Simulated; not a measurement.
## Na_Zn (−1) in a 72-atom cell of ZnO (P6_3mc)

Aim: the structure, spin and electronic states of Na_Zn in ZnO (P6_3mc) with charge −1. The model is a cell of 72 host atoms with 1 Zn taken out and 1 Na put in.

Main program and level: unnamed code; plane-wave PAW DFT, PBE; relaxation and single points of a defect supercell at fixed charge in a uniform background.

## Step 1: The starting structure

The cell holds 72 atoms: 35 Zn, 36 O and 1 Na. Cell: a = 9.840 Å, b = 9.840 Å, c = 10.588 Å, α = 90.0°, β = 90.0°, γ = 120.0°. It derives from ZnO (space group P6_3mc). Nearest the centre at fractional (0.444, 0.556, 0.001): Na34 at 0.00 Å, O16 at 2.00 Å, O48 at 2.00 Å, O40 at 2.00 Å, O35 at 2.01 Å, Zn13 at 3.25 Å, Zn45 at 3.25 Å, Zn9 at 3.25 Å. The cell carries charge −1.

As a file:

```xyz
72
Lattice="9.8399 0.0000 0.0000 -4.9199 8.5216 0.0000 0.0000 0.0000 10.5879" Properties=species:S:1:pos:R:3 pbc="T T T"
Zn    1.6400    0.9468    2.6547
Zn    0.0000    1.8937    0.0077
O     0.0000    1.8937    2.0146
O     1.6400    0.9468    4.6616
Zn    1.6400    0.9468    7.9487
Zn    0.0000    1.8937    5.3017
O     0.0000    1.8937    7.3085
O     1.6400    0.9468    9.9555
Zn    0.0000    3.7874    2.6547
Zn   -1.6400    4.7342    0.0077
O    -1.6400    4.7342    2.0146
O     0.0000    3.7874    4.6616
Zn    0.0000    3.7874    7.9487
Zn   -1.6400    4.7342    5.3017
O    -1.6400    4.7342    7.3085
O     0.0000    3.7874    9.9555
Zn   -1.6400    6.6279    2.6547
Zn   -3.2800    7.5747    0.0077
O    -3.2800    7.5747    2.0146
O    -1.6400    6.6279    4.6616
Zn   -1.6400    6.6279    7.9487
Zn   -3.2800    7.5747    5.3017
O    -3.2800    7.5747    7.3085
O    -1.6400    6.6279    9.9555
Zn    4.9199    0.9468    2.6547
Zn    3.2800    1.8937    0.0077
O     3.2800    1.8937    2.0146
O     4.9199    0.9468    4.6616
Zn    4.9199    0.9468    7.9487
Zn    3.2800    1.8937    5.3017
O     3.2800    1.8937    7.3085
O     4.9199    0.9468    9.9555
Zn    3.2800    3.7874    2.6547
Na    1.6400    4.7342    0.0077
O     1.6400    4.7342    2.0146
O     3.2800    3.7874    4.6616
Zn    3.2800    3.7874    7.9487
Zn    1.6400    4.7342    5.3017
O     1.6400    4.7342    7.3085
O     3.2800    3.7874    9.9555
Zn    1.6400    6.6279    2.6547
Zn    0.0000    7.5747    0.0077
O     0.0000    7.5747    2.0146
O     1.6400    6.6279    4.6616
Zn    1.6400    6.6279    7.9487
Zn    0.0000    7.5747    5.3017
O     0.0000    7.5747    7.3085
O     1.6400    6.6279    9.9555
Zn    8.1999    0.9468    2.6547
Zn    6.5599    1.8937    0.0077
O     6.5599    1.8937    2.0146
O     8.1999    0.9468    4.6616
Zn    8.1999    0.9468    7.9487
Zn    6.5599    1.8937    5.3017
O     6.5599    1.8937    7.3085
O     8.1999    0.9468    9.9555
Zn    6.5599    3.7874    2.6547
Zn    4.9199    4.7342    0.0077
O     4.9199    4.7342    2.0146
O     6.5599    3.7874    4.6616
Zn    6.5599    3.7874    7.9487
Zn    4.9199    4.7342    5.3017
O     4.9199    4.7342    7.3085
O     6.5599    3.7874    9.9555
Zn    4.9199    6.6279    2.6547
Zn    3.2800    7.5747    0.0077
O     3.2800    7.5747    2.0146
O     4.9199    6.6279    4.6616
Zn    4.9199    6.6279    7.9487
Zn    3.2800    7.5747    5.3017
O     3.2800    7.5747    7.3085
O     4.9199    6.6279    9.9555
```

Known beforehand: the electronic dielectric constant, (5.21, 5.21, 5.27), and the static one, (10.46, 10.46, 11.47), computed on the host (DFPT, PBE).

The cell's shortest repeat is 9.8 Å.

The run is spin-polarised, with the moment locked to 2 μB.

## Step 2: Relaxing the atoms, PBE

Each atom starts 0.03 Å or so off its site in a random direction: a symmetric start keeps its symmetry, and would miss off-centre moves and Jahn–Teller distortions. Forces are taken at the zone centre alone. The cell holds 1 electron more than the neutral one, with a uniform background that keeps it neutral on the whole. The moment is locked at 2 μB to get this spin state; other moments, where tried, are runs of their own.

Input file qm1_M2.relax_smeared/input.yaml:

```yaml
crystal:
  lattice:
    - [3.27996292, 0.0, 0.0]
    - [-1.63998146, 2.84053121, 0.0]
    - [0.0, 0.0, 5.29396839]
  atoms:
    - { symbol: Zn, position: [0.66666667, 0.33333333, 0.50145862] }
    - { symbol: Zn, position: [0.33333333, 0.66666667, 0.00145862] }
    - { symbol: O, position: [0.33333333, 0.66666667, 0.38054138] }
    - { symbol: O, position: [0.66666667, 0.33333333, 0.88054138] }
  supercell: [3, 3, 2]
  defects: [{ substitution: { at: 33, symbol: Na } }]
total_charge: -1
basis:
  ecutwfc: 420
  xc_grid: 2
hamiltonian:
  xc: pbe
  pseudopotentials: { kind: paw, paw: { folder: soft_1 } }
kpoints:
  mp_grid: { grid: [1, 1, 1] }
magnetization:
  spin_polarized: true
  initial_magnetization: 2
  spin_locking: { lock_magnetization: hard }
scf:
  occupations: { method: fermi_dirac, width: 0.01 }
  max_iter: 100
output:
  forces: true
  charged_corrections:
    epsilon: [5.21, 5.21, 5.27]
    static_epsilon: [10.46, 10.46, 11.47]
relax:
  f_tol: 0.008
  max_steps: 80
  random_displacement: { amplitude: 0.03, seed: 6 }
checkpoint:
  write: "../qm1_M2.relax_smeared.run"
  compress: false
  write_wavefunctions: true
  write_every: 100000
```

The run is started by

```sh
$ dft run input.yaml --threads 4 --pin off --max-ram 7536MiB --backend cpu --events-out ev --progress --plain --runs-dir out
```

Numbers of over 12 decimals in the logs are rounded to 6 here.

The program printed:

```text
[... repeated set-up lines and file paths are left out, and long positions are rounded to six places ...]
Engine: dft, aarch64-unknown-linux-gnu
Pseudopotentials: kind: paw
Pseudopotential: Zn, paw, valence charge 12, recommended cutoff 420 eV (normal), soft_1/Zn.paw
Pseudopotential: O, paw, valence charge 6, recommended cutoff 420 eV (normal), soft_1/O.paw
Pseudopotential: Na, paw, valence charge 9, recommended cutoff 420 eV (normal), soft_1/Na.paw
Functional definition: PBE
  parameter kappa = 0.804
  parameter beta = 0.066725
  exchange = pbe_x(kappa = kappa, mu = beta*pi^2/3)
  correlation = pbe_c(beta = beta)
Crystal: 72 atoms, lattice volume = 887.815 Å³
Basis set: ecut = 420 eV, 17399 PW (Γ), exchange–correlation on 144×144×144 points (8 copies of the dense FFT grid, shifted against one another)
Bands: 396, of which v1, the nominal top of the filled ones, is band 323 counted from 1 (322 counted from 0)
Symmetry: 1 space group operations
k-points: 1
Non-local potential: Zn, projectors of the file, l = 0: 2, l = 1: 2, l = 2: 3, l = 3: 1
Non-local potential: O, projectors of the file, l = 0: 2, l = 1: 2, l = 2: 1
Non-local potential: Na, projectors of the file, l = 0: 3, l = 1: 2, l = 2: 1
PAW form: soft (Blöchl's): semilocal exchange-correlation on the pseudo side does not see the compensation charge
PAW one-centre angular grid: Zn, 590 points (default); XC on 64 Gauss nodes
PAW one-centre angular grid: O, 110 points (default); XC on 64 Gauss nodes
PAW one-centre angular grid: Na, 110 points (default); XC on 64 Gauss nodes
Initial density: superposition of atomic densities (chi_scale 0.1, normalization cell, long waves kept (reshape's long-wave potential 0.03 eV rms))
Starting moments: Σ|m| = 2 μB on 72 of 72 sites
Initial wavefunctions: pseudopotential atomic-orbital guess
Functional: x = pbe(κ = 0.804, μ = 0.219515), c = pbe(β = 0.066725)
SCF iter   1: F=—  HF=-138097.385105 eV  |F-HF|=—  |Δ(HF+E_count)|=         —  Δρ=5.29e-2 (↑4.89e-2 ↓5.29e-2)  dr2=5.26e1  dr2_m=4.55e-2  M=2.000 μB ∫|m|=2.000 μB  β_m=0.30  ethr=3.10e-3  ⟨swp⟩=7.0  Hψ=3376  notcnv=0
preconditioner: auto → Kerker (q_TF=auto, 2.587 Å⁻¹)  [metal: Δε(μ)=0.005 eV  Ē_g=13.581 eV  σ=0.010 eV  W_gap=0.13  n_scr=242 (ndim 8)  ℏωp=31.6 eV  f_vac=0.001  D(μ)=49.92/eV (n_scr^D=466)]
spin=Collinear: Kerker preconditioning applied to the charge; magnetization (m = ρ↑ − ρ↓) channel mixes plain (no charge-response kernel on spin).
SCF iter   2: F=—  HF=-138086.556881 eV  |F-HF|=—  |Δ(HF+E_count)|=    1.08e1  Δρ=2.79e-2 (↑2.55e-2 ↓2.79e-2)  dr2=1.84e1  dr2_m=1.70e-2  M=2.000 μB ∫|m|=2.000 μB  β_m=0.43  ethr=3.10e-3  ⟨swp⟩=2.0  Hψ=1496  notcnv=0  defer=128
SCF iter   3: F=—  HF=-138082.691824 eV  |F-HF|=—  |Δ(HF+E_count)|=    3.87e0  Δρ=9.84e-3 (↑9.19e-3 ↓9.84e-3)  dr2=4.53e0  dr2_m=2.27e-3  M=2.000 μB ∫|m|=2.002 μB  β_m=0.58  ethr=2.85e-3  ⟨swp⟩=2.0  Hψ=1574  notcnv=0  defer=128
SCF iter   4: F=—  HF=-138082.091792 eV  |F-HF|=—  |Δ(HF+E_count)|=   6.00e-1  Δρ=4.10e-3 (↑4.04e-3 ↓4.10e-3)  dr2=1.22e0  dr2_m=8.78e-4  M=2.000 μB ∫|m|=2.004 μB  β_m=0.79  ethr=7.01e-4  ⟨swp⟩=2.0  Hψ=1326  notcnv=0  defer=128
SCF iter   5: F=—  HF=-138082.134955 eV  |F-HF|=—  |Δ(HF+E_count)|=   4.32e-2  Δρ=2.85e-3 (↑1.84e-3 ↓2.85e-3)  dr2=2.68e-1  dr2_m=5.67e-3  M=2.000 μB ∫|m|=2.005 μB  β_m=0.74  ethr=1.89e-4  ⟨swp⟩=2.0  Hψ=1572  notcnv=0  defer=128
SCF iter   6: F=—  HF=-138082.105912 eV  |F-HF|=—  |Δ(HF+E_count)|=   2.90e-2  Δρ=1.37e-3 (↑1.24e-3 ↓1.37e-3)  dr2=2.18e-1  dr2_m=2.11e-4  M=2.000 μB ∫|m|=2.006 μB  β_m=0.75  ethr=4.15e-5  ⟨swp⟩=2.0  Hψ=1256  notcnv=0  defer=128
SCF iter   7: F=—  HF=-138082.098434 eV  |F-HF|=—  |Δ(HF+E_count)|=   7.48e-3  Δρ=1.42e-3 (↑7.37e-4 ↓1.42e-3)  dr2=6.36e-2  dr2_m=2.45e-3  M=2.000 μB ∫|m|=2.007 μB  β_m=0.75  ethr=3.37e-5  ⟨swp⟩=2.0  Hψ=1250  notcnv=0  defer=128
SCF iter   8: F=—  HF=-138082.090579 eV  |F-HF|=—  |Δ(HF+E_count)|=   7.85e-3  Δρ=8.04e-4 (↑4.89e-4 ↓8.04e-4)  dr2=2.32e-2  dr2_m=4.86e-4  M=2.000 μB ∫|m|=2.008 μB  β_m=0.70  ethr=9.85e-6  ⟨swp⟩=2.5  Hψ=1327  notcnv=0  defer=128
SCF iter   9: F=—  HF=-138082.088286 eV  |F-HF|=—  |Δ(HF+E_count)|=   2.29e-3  Δρ=4.86e-4 (↑3.12e-4 ↓4.86e-4)  dr2=9.24e-3  dr2_m=2.00e-4  M=2.000 μB ∫|m|=2.008 μB  β_m=0.71  ethr=3.59e-6  ⟨swp⟩=2.0  Hψ=1326  notcnv=0  defer=128
SCF iter  10: F=—  HF=-138082.088740 eV  |F-HF|=—  |Δ(HF+E_count)|=   4.53e-4  Δρ=3.70e-4 (↑2.15e-4 ↓3.70e-4)  dr2=3.77e-3  dr2_m=1.36e-4  M=2.000 μB ∫|m|=2.009 μB  β_m=0.71  ethr=1.43e-6  ⟨swp⟩=2.0  Hψ=1256  notcnv=0  defer=128
SCF iter  11: F=—  HF=-138082.089383 eV  |F-HF|=—  |Δ(HF+E_count)|=   6.43e-4  Δρ=1.78e-4 (↑1.33e-4 ↓1.78e-4)  dr2=1.19e-3  dr2_m=1.87e-5  M=2.000 μB ∫|m|=2.009 μB  β_m=0.65  ethr=5.84e-7  ⟨swp⟩=2.0  Hψ=1486  notcnv=0  defer=128
SCF iter  12: F=—  HF=-138082.089695 eV  |F-HF|=—  |Δ(HF+E_count)|=   3.12e-4  Δρ=9.68e-5 (↑6.04e-5 ↓9.68e-5)  dr2=3.95e-4  dr2_m=1.66e-5  M=2.000 μB ∫|m|=2.009 μB  β_m=0.77  ethr=1.84e-7  ⟨swp⟩=2.0  Hψ=1239  notcnv=0  defer=128
SCF iter  13: F=—  HF=-138082.089743 eV  |F-HF|=—  |Δ(HF+E_count)|=   4.81e-5  Δρ=5.41e-5 (↑4.93e-5 ↓5.41e-5)  dr2=1.36e-4  dr2_m=1.06e-6  M=2.000 μB ∫|m|=2.009 μB  β_m=0.74  ethr=6.11e-8  ⟨swp⟩=2.0  Hψ=1234  notcnv=0  defer=128
SCF iter  14: F=—  HF=-138082.089735 eV  |F-HF|=—  |Δ(HF+E_count)|=   7.50e-6  Δρ=2.28e-5 (↑2.05e-5 ↓2.28e-5)  dr2=3.74e-5  dr2_m=1.30e-7  M=2.000 μB ∫|m|=2.009 μB  β_m=0.71  ethr=2.10e-8  ⟨swp⟩=2.0  Hψ=1309  notcnv=0  defer=128
SCF iter  15: F=—  HF=-138082.089732 eV  |F-HF|=—  |Δ(HF+E_count)|=   3.86e-6  Δρ=1.64e-5 (↑1.17e-5 ↓1.64e-5)  dr2=1.68e-5  dr2_m=2.59e-7  M=2.000 μB ∫|m|=2.009 μB  β_m=0.84  ethr=5.79e-9  ⟨swp⟩=2.0  Hψ=1232  notcnv=0  defer=128
SCF iter  16: F=—  HF=-138082.089732 eV  |F-HF|=—  |Δ(HF+E_count)|=   6.72e-7  Δρ=1.60e-5 (↑1.03e-5 ↓1.60e-5)  dr2=9.95e-6  dr2_m=1.80e-7  M=2.000 μB ∫|m|=2.009 μB  β_m=0.76  ethr=2.60e-9  ⟨swp⟩=2.0  Hψ=1220  notcnv=0  defer=128
SCF iter  17: F=—  HF=-138082.089731 eV  |F-HF|=—  |Δ(HF+E_count)|=   8.46e-7  Δρ=9.15e-6 (↑5.81e-6 ↓9.15e-6)  dr2=2.19e-6  dr2_m=7.42e-8  M=2.000 μB ∫|m|=2.009 μB  β_m=0.73  ethr=1.54e-9  ⟨swp⟩=2.0  Hψ=1239  notcnv=0  defer=128
SCF iter  18: F=—  HF=-138082.089731 eV  |F-HF|=—  |Δ(HF+E_count)|=   8.25e-8  Δρ=6.40e-6 (↑3.04e-6 ↓6.40e-6)  dr2=7.89e-7  dr2_m=4.54e-8  M=2.000 μB ∫|m|=2.009 μB  β_m=0.67  ethr=2.48e-10  ⟨swp⟩=3.0  Hψ=2021  notcnv=0
SCF iter  19: F=-138082.089731 eV  HF=-138082.089731 eV  |F-HF|=2.21e-7  |Δ(HF+E_count)|=   1.98e-9  Δρ=2.63e-6 (↑1.76e-6 ↓2.63e-6)  dr2=3.85e-7  dr2_m=5.00e-9  M=2.000 μB ∫|m|=2.009 μB  ethr=1.22e-10  ⟨swp⟩=3.0  Hψ=1833  notcnv=0
[...]
relax step   4: F+E_penalty+E_count = -138083.33331170 eV  Δ(F+E_penalty+E_count) = -2.649e-5 eV  max|allowed force component| = 3.895e-2 eV/Å  Δτ_max = 0.0000 Å  (8 SCF iters, accepted)
SCF iter   1: F=—  HF=-138083.334839 eV  |F-HF|=—  |Δ(HF+E_count)|=         —  Δρ=3.18e-4 (↑2.92e-4 ↓3.18e-4)  dr2=1.44e-3  dr2_m=1.66e-5  M=2.000 μB ∫|m|=2.005 μB  β_m=0.30  ethr=2.10e-6  ⟨swp⟩=6.0  Hψ=2339  notcnv=0  defer=128
SCF iter   2: F=—  HF=-138083.334713 eV  |F-HF|=—  |Δ(HF+E_count)|=   1.26e-4  Δρ=2.30e-4 (↑2.14e-4 ↓2.30e-4)  dr2=8.25e-4  dr2_m=7.34e-6  M=2.000 μB ∫|m|=2.005 μB  β_m=0.65  ethr=2.24e-7  ⟨swp⟩=1.0  Hψ=912  notcnv=0  defer=128
SCF iter   3: F=—  HF=-138083.334567 eV  |F-HF|=—  |Δ(HF+E_count)|=   1.46e-4  Δρ=4.08e-5 (↑3.25e-5 ↓4.08e-5)  dr2=1.13e-4  dr2_m=3.41e-7  M=2.000 μB ∫|m|=2.005 μB  β_m=0.61  ethr=1.28e-7  ⟨swp⟩=2.0  Hψ=1229  notcnv=0  defer=128
SCF iter   4: F=—  HF=-138083.334553 eV  |F-HF|=—  |Δ(HF+E_count)|=   1.39e-5  Δρ=2.03e-5 (↑1.52e-5 ↓2.03e-5)  dr2=3.59e-5  dr2_m=3.02e-7  M=2.000 μB ∫|m|=2.005 μB  β_m=0.80  ethr=1.74e-8  ⟨swp⟩=2.0  Hψ=891  notcnv=0  defer=128
SCF iter   5: F=—  HF=-138083.334791 eV  |F-HF|=—  |Δ(HF+E_count)|=   2.38e-4  Δρ=1.88e-5 (↑1.53e-5 ↓1.88e-5)  dr2=2.62e-5  dr2_m=5.16e-8  M=2.000 μB ∫|m|=2.005 μB  β_m=0.68  ethr=5.56e-9  ⟨swp⟩=2.0  Hψ=1239  notcnv=0  defer=128
SCF iter   6: F=—  HF=-138083.334788 eV  |F-HF|=—  |Δ(HF+E_count)|=   3.94e-6  Δρ=6.17e-6 (↑5.79e-6 ↓6.17e-6)  dr2=5.08e-6  dr2_m=4.87e-8  M=2.000 μB ∫|m|=2.005 μB  β_m=0.79  ethr=4.06e-9  ⟨swp⟩=2.0  Hψ=905  notcnv=0  defer=128
SCF iter   7: F=—  HF=-138083.334787 eV  |F-HF|=—  |Δ(HF+E_count)|=   5.88e-7  Δρ=3.48e-6 (↑3.48e-6 ↓3.48e-6)  dr2=1.21e-6  dr2_m=3.29e-9  M=2.000 μB ∫|m|=2.005 μB  β_m=0.82  ethr=7.86e-10  ⟨swp⟩=2.0  Hψ=1027  notcnv=0  defer=128
SCF iter   8: F=—  HF=-138083.334787 eV  |F-HF|=—  |Δ(HF+E_count)|=   2.25e-8  Δρ=2.88e-6 (↑2.60e-6 ↓2.88e-6)  dr2=4.05e-7  dr2_m=1.47e-9  M=2.000 μB ∫|m|=2.005 μB  β_m=0.75  ethr=1.87e-10  ⟨swp⟩=2.0  Hψ=1309  notcnv=0  defer=128
SCF iter   9: F=—  HF=-138083.334787 eV  |F-HF|=—  |Δ(HF+E_count)|=   3.28e-8  Δρ=1.65e-6 (↑1.28e-6 ↓1.65e-6)  dr2=1.65e-7  dr2_m=9.40e-10  M=2.000 μB ∫|m|=2.005 μB  β_m=0.75  ethr=6.27e-11  ⟨swp⟩=2.0  Hψ=1238  notcnv=0  defer=128
SCF iter  10: F=-138083.334787 eV  HF=-138083.334787 eV  |F-HF|=2.78e-8  |Δ(HF+E_count)|=   4.77e-9  Δρ=8.10e-7 (↑7.50e-7 ↓8.10e-7)  dr2=3.80e-8  dr2_m=1.38e-10  M=2.000 μB ∫|m|=2.005 μB  ethr=1.47e-11  ⟨swp⟩=3.0  Hψ=2012  notcnv=0
SCF 5 converged in 10 iterations: F = -138083.334787 eV  dr2 = 3.80e-8
relax step   5: F+E_penalty+E_count = -138083.33478687 eV  Δ(F+E_penalty+E_count) = -1.475e-3 eV  max|allowed force component| = 4.913e-3 eV/Å  Δτ_max = 0.0117 Å  (10 SCF iters, accepted)
NSCF: frozen V_eff on 1 k-points
the band table was solved once a step of the walk had ended and its energy, with any forces and stress, was formed, with the checks that follow a solve (2718 applications of the Hamiltonian). They found nothing against the state; [...]
SCF converged after 10 iterations
Stability checked in part: among states of this total moment the steps that led to this state did not find it unstable. No probe was made; neither looks for a lower state of another moment (fixed_total_moment; see scf.lower_state_search)
Magnetization: 2.0000 μB (324.0000 up, 322.0000 down)
Absolute magnetization: 2.0070 μB (∫|ρ↑−ρ↓|, with the PAW one-centre terms)
Spin contamination: 0.0003 ħ² per cell (⟨S²⟩ above its minimum at these occupations)
Per-site moments (μB) at R_I (Å): [(0.00811119, 0.823692), (0.014202, 0.799266), (0.021592, 0.823692), [... 69 left out ...]
Free energy (F): -138083.334787 eV
Harris-Foulkes:  -138083.334787 eV  (|F-HF|=2.78e-8)
Internal energy: -138083.320919 eV  (E = F + TS)
E sigma→0 (E₀):  -138083.327853 eV
Entropy (-TS):   -0.013868 eV (-0.193 meV/atom)
Fermi energy:    7.007112 (↑ 8.650718, ↓ 6.641297) eV
--- Per-component energies (eV) ---
  E_band       = 640.895934
  E_kinetic    = 11296.338708
  E_local      = -80595.188210  (includes V_loc(G=0)·N_el)
  E_nonlocal   = 31055.462715
  E_hartree    = 30234.988184
  E_xc         = -5332.840075
  E_vxc        = -5087.902724  (∫ρ·V_xc dr)
  E_paw        = -72660.847703  (= ΣΔE_a)
  E_vpaw       = -16497.800945  (= ΣTr[D̂ρ^β])
  E_aug_tail   = 0.017988  (compensation charges beyond the density's cutoff)
  E_ewald      = -52081.252525
  E_smearing   = -0.013868  (= −TS)
  E_closure    = 0.000000  (closes the sum)
  E_deformation_potential = -13.524336  (in the stress; not in F)
  Σ components = -138083.334787   (vs F -138083.334787, Δ=0.00e0)
--- Forces (eV/Å), atoms counted from 1 ---
  atom   1  Zn     0.00005160     0.00011772    -0.00135268
  atom   2  Zn    -0.00161532    -0.00354480     0.00030643
  [... 6 atoms left out ...]
  atom   9  Zn    -0.00209191    -0.00128068     0.00257141
  [... 3 atoms left out ...]
  atom  13  Zn     0.00209556     0.00118664    -0.00037477
  [... 2 atoms left out ...]
  atom  16  O     -0.00076908     0.00009604     0.00143168
  [... 17 atoms left out ...]
  atom  34  Na    -0.00029943    -0.00016409    -0.00196142
  atom  35  O     -0.00038675     0.00014399    -0.00491086
  [... 1 atom left out ...]
  atom  37  Zn    -0.00228976     0.00152629    -0.00055047
  [... 2 atoms left out ...]
  atom  40  O      0.00051371    -0.00104186     0.00241981
  atom  41  Zn     0.00011674     0.00252851     0.00286774
  [... 3 atoms left out ...]
  atom  45  Zn     0.00012820    -0.00255232     0.00000072
  [... 2 atoms left out ...]
  atom  48  O      0.00052492     0.00147380     0.00197624
  [... 24 atoms left out ...]
  max |Σ_I F_I| component: 1.43e-4 eV/Å
--- Charged-cell corrections in eV (Makov–Payne, q = -1.000 e, ε = [10.460, 10.460, 11.470]) ---
  F (periodic)     = -138083.334787  (uncorrected; the corrections below are reported, never added to it)
  E_corr1          = +0.197995  (monopole, q²α_M/2ε̄L, of the cell on which ε is isotropic)
  F Makov-Payne    = -138083.136792  (F + E_corr1; no measured alignment; for a localised charge, not one spread in a band: unchecked)
  no potential alignment in this run, which stands beside a crystal: run the host's input off dft write-host-input, and read the two finished runs by dft place-levels (neither reads a slab, a wire or a sheet, whose cell leaves a vacuum)
--- Band table (eV) ---
  k-point 0 ↑: bands = ["-42.2751", "-14.2607", "-14.2606", "-14.2501", [... 388 left out ...] "15.4835", "15.6880", "15.6881", "16.4008"]
  k-point 0 ↓: bands = ["-42.2729", "-14.2571", "-14.2571", "-14.2475", [... 388 left out ...] "15.5315", "15.7417", "15.7418", "16.4464"]
--- Relaxed structure (5 steps of the walk, 5 accepted, 0 SCFs on fresh bases) ---
  F+E_penalty+E_count = -138083.33478687 eV   max|allowed force component| = 4.913e-3 eV/Å
  atoms:
    - { symbol: Zn, position: [0.222821, 0.111406, 0.249744] }
    - { symbol: Zn, position: [0.111060, 0.223146, 8.09500726118887e-5] }
    [... 6 atoms left out ...]
    - { symbol: Zn, position: [0.222685, 0.444438, 0.253097] }
    [... 3 atoms left out ...]
    - { symbol: Zn, position: [0.221161, 0.443674, 0.749341] }
    [... 2 atoms left out ...]
    - { symbol: O, position: [0.201545, 0.433866, 0.932732] }
    [... 17 atoms left out ...]
    - { symbol: Na, position: [0.444891, 0.555533, 0.001673] }
    - { symbol: O, position: [0.444887, 0.555536, 0.211913] }
    [... 1 atom left out ...]
    - { symbol: Zn, position: [0.556765, 0.443666, 0.749330] }
    [... 2 atoms left out ...]
    - { symbol: O, position: [0.566559, 0.433870, 0.932718] }
    - { symbol: Zn, position: [0.555982, 0.777737, 0.253094] }
    [... 3 atoms left out ...]
    - { symbol: Zn, position: [0.556765, 0.779288, 0.749329] }
    [... 2 atoms left out ...]
    - { symbol: O, position: [0.566539, 0.798862, 0.932723] }
    [... 24 atoms left out ...]
```

Run time: 96 s. Hardware: 4 threads of Arm Neoverse V2, shared host; peak memory 2.3 GiB.

The steps of the relaxation:

| step | energy less that of the first step (eV) | largest force component (eV/Å) |
| --- | --- | --- |
| 1 | 0.0000 | 2.5887 |
| 2 | -0.7372 | 1.5339 |
| 3 | -1.2436 | 0.0393 |
| 4 | -1.2436 | 0.0390 |
| 5 | -1.2451 | 0.0049 |

The atoms that moved most (Å, from the sites as typed, ahead of the random displacement, the mean shift of all atoms taken out):

```csv
atom,dx,dy,dz,length
O35,0.000,0.000,0.233,0.233
O40,0.156,-0.090,-0.076,0.195
O16,-0.156,-0.090,-0.076,0.195
O48,0.000,0.180,-0.076,0.195
O12,-0.018,-0.010,0.037,0.043
O36,0.018,-0.010,0.037,0.043
O44,0.000,0.021,0.037,0.043
Zn33,0.000,0.000,0.029,0.029
```

The largest force component ends at 0.0049 eV/Å, within the tolerance of 0.008 eV/Å. The energy fell by 1.25 eV, counted from the randomly displaced start.

Neighbours of Na34 at the end:

```csv
atom,distance (Å)
O48,2.198
O40,2.198
O16,2.198
O35,2.226
Zn33,3.267
Zn41,3.267
Zn9,3.267
Zn58,3.278
Zn26,3.278
Zn66,3.278
Zn2,3.278
Zn10,3.278
Zn42,3.278
Zn13,3.282
Zn37,3.282
Zn45,3.282
```

(Continued in part 2 of 2.)

[Logs are printed without paths, hosts, clocks, repeated set-up lines and the standing remarks that a program may print on its own settings, such as how far it seeks lower states.]

[Hosts, paths, dates, database ids (printed as entryN), source tags and the programs' standing remarks are cut or masked in the printed files.]

[A defect's name tells the site on which it was built; relaxed atoms can leave that site.]

[For some hosts the program warned that the k-mesh of the response run may be too coarse for force constants and the static dielectric constant; such warnings are not shown here.]
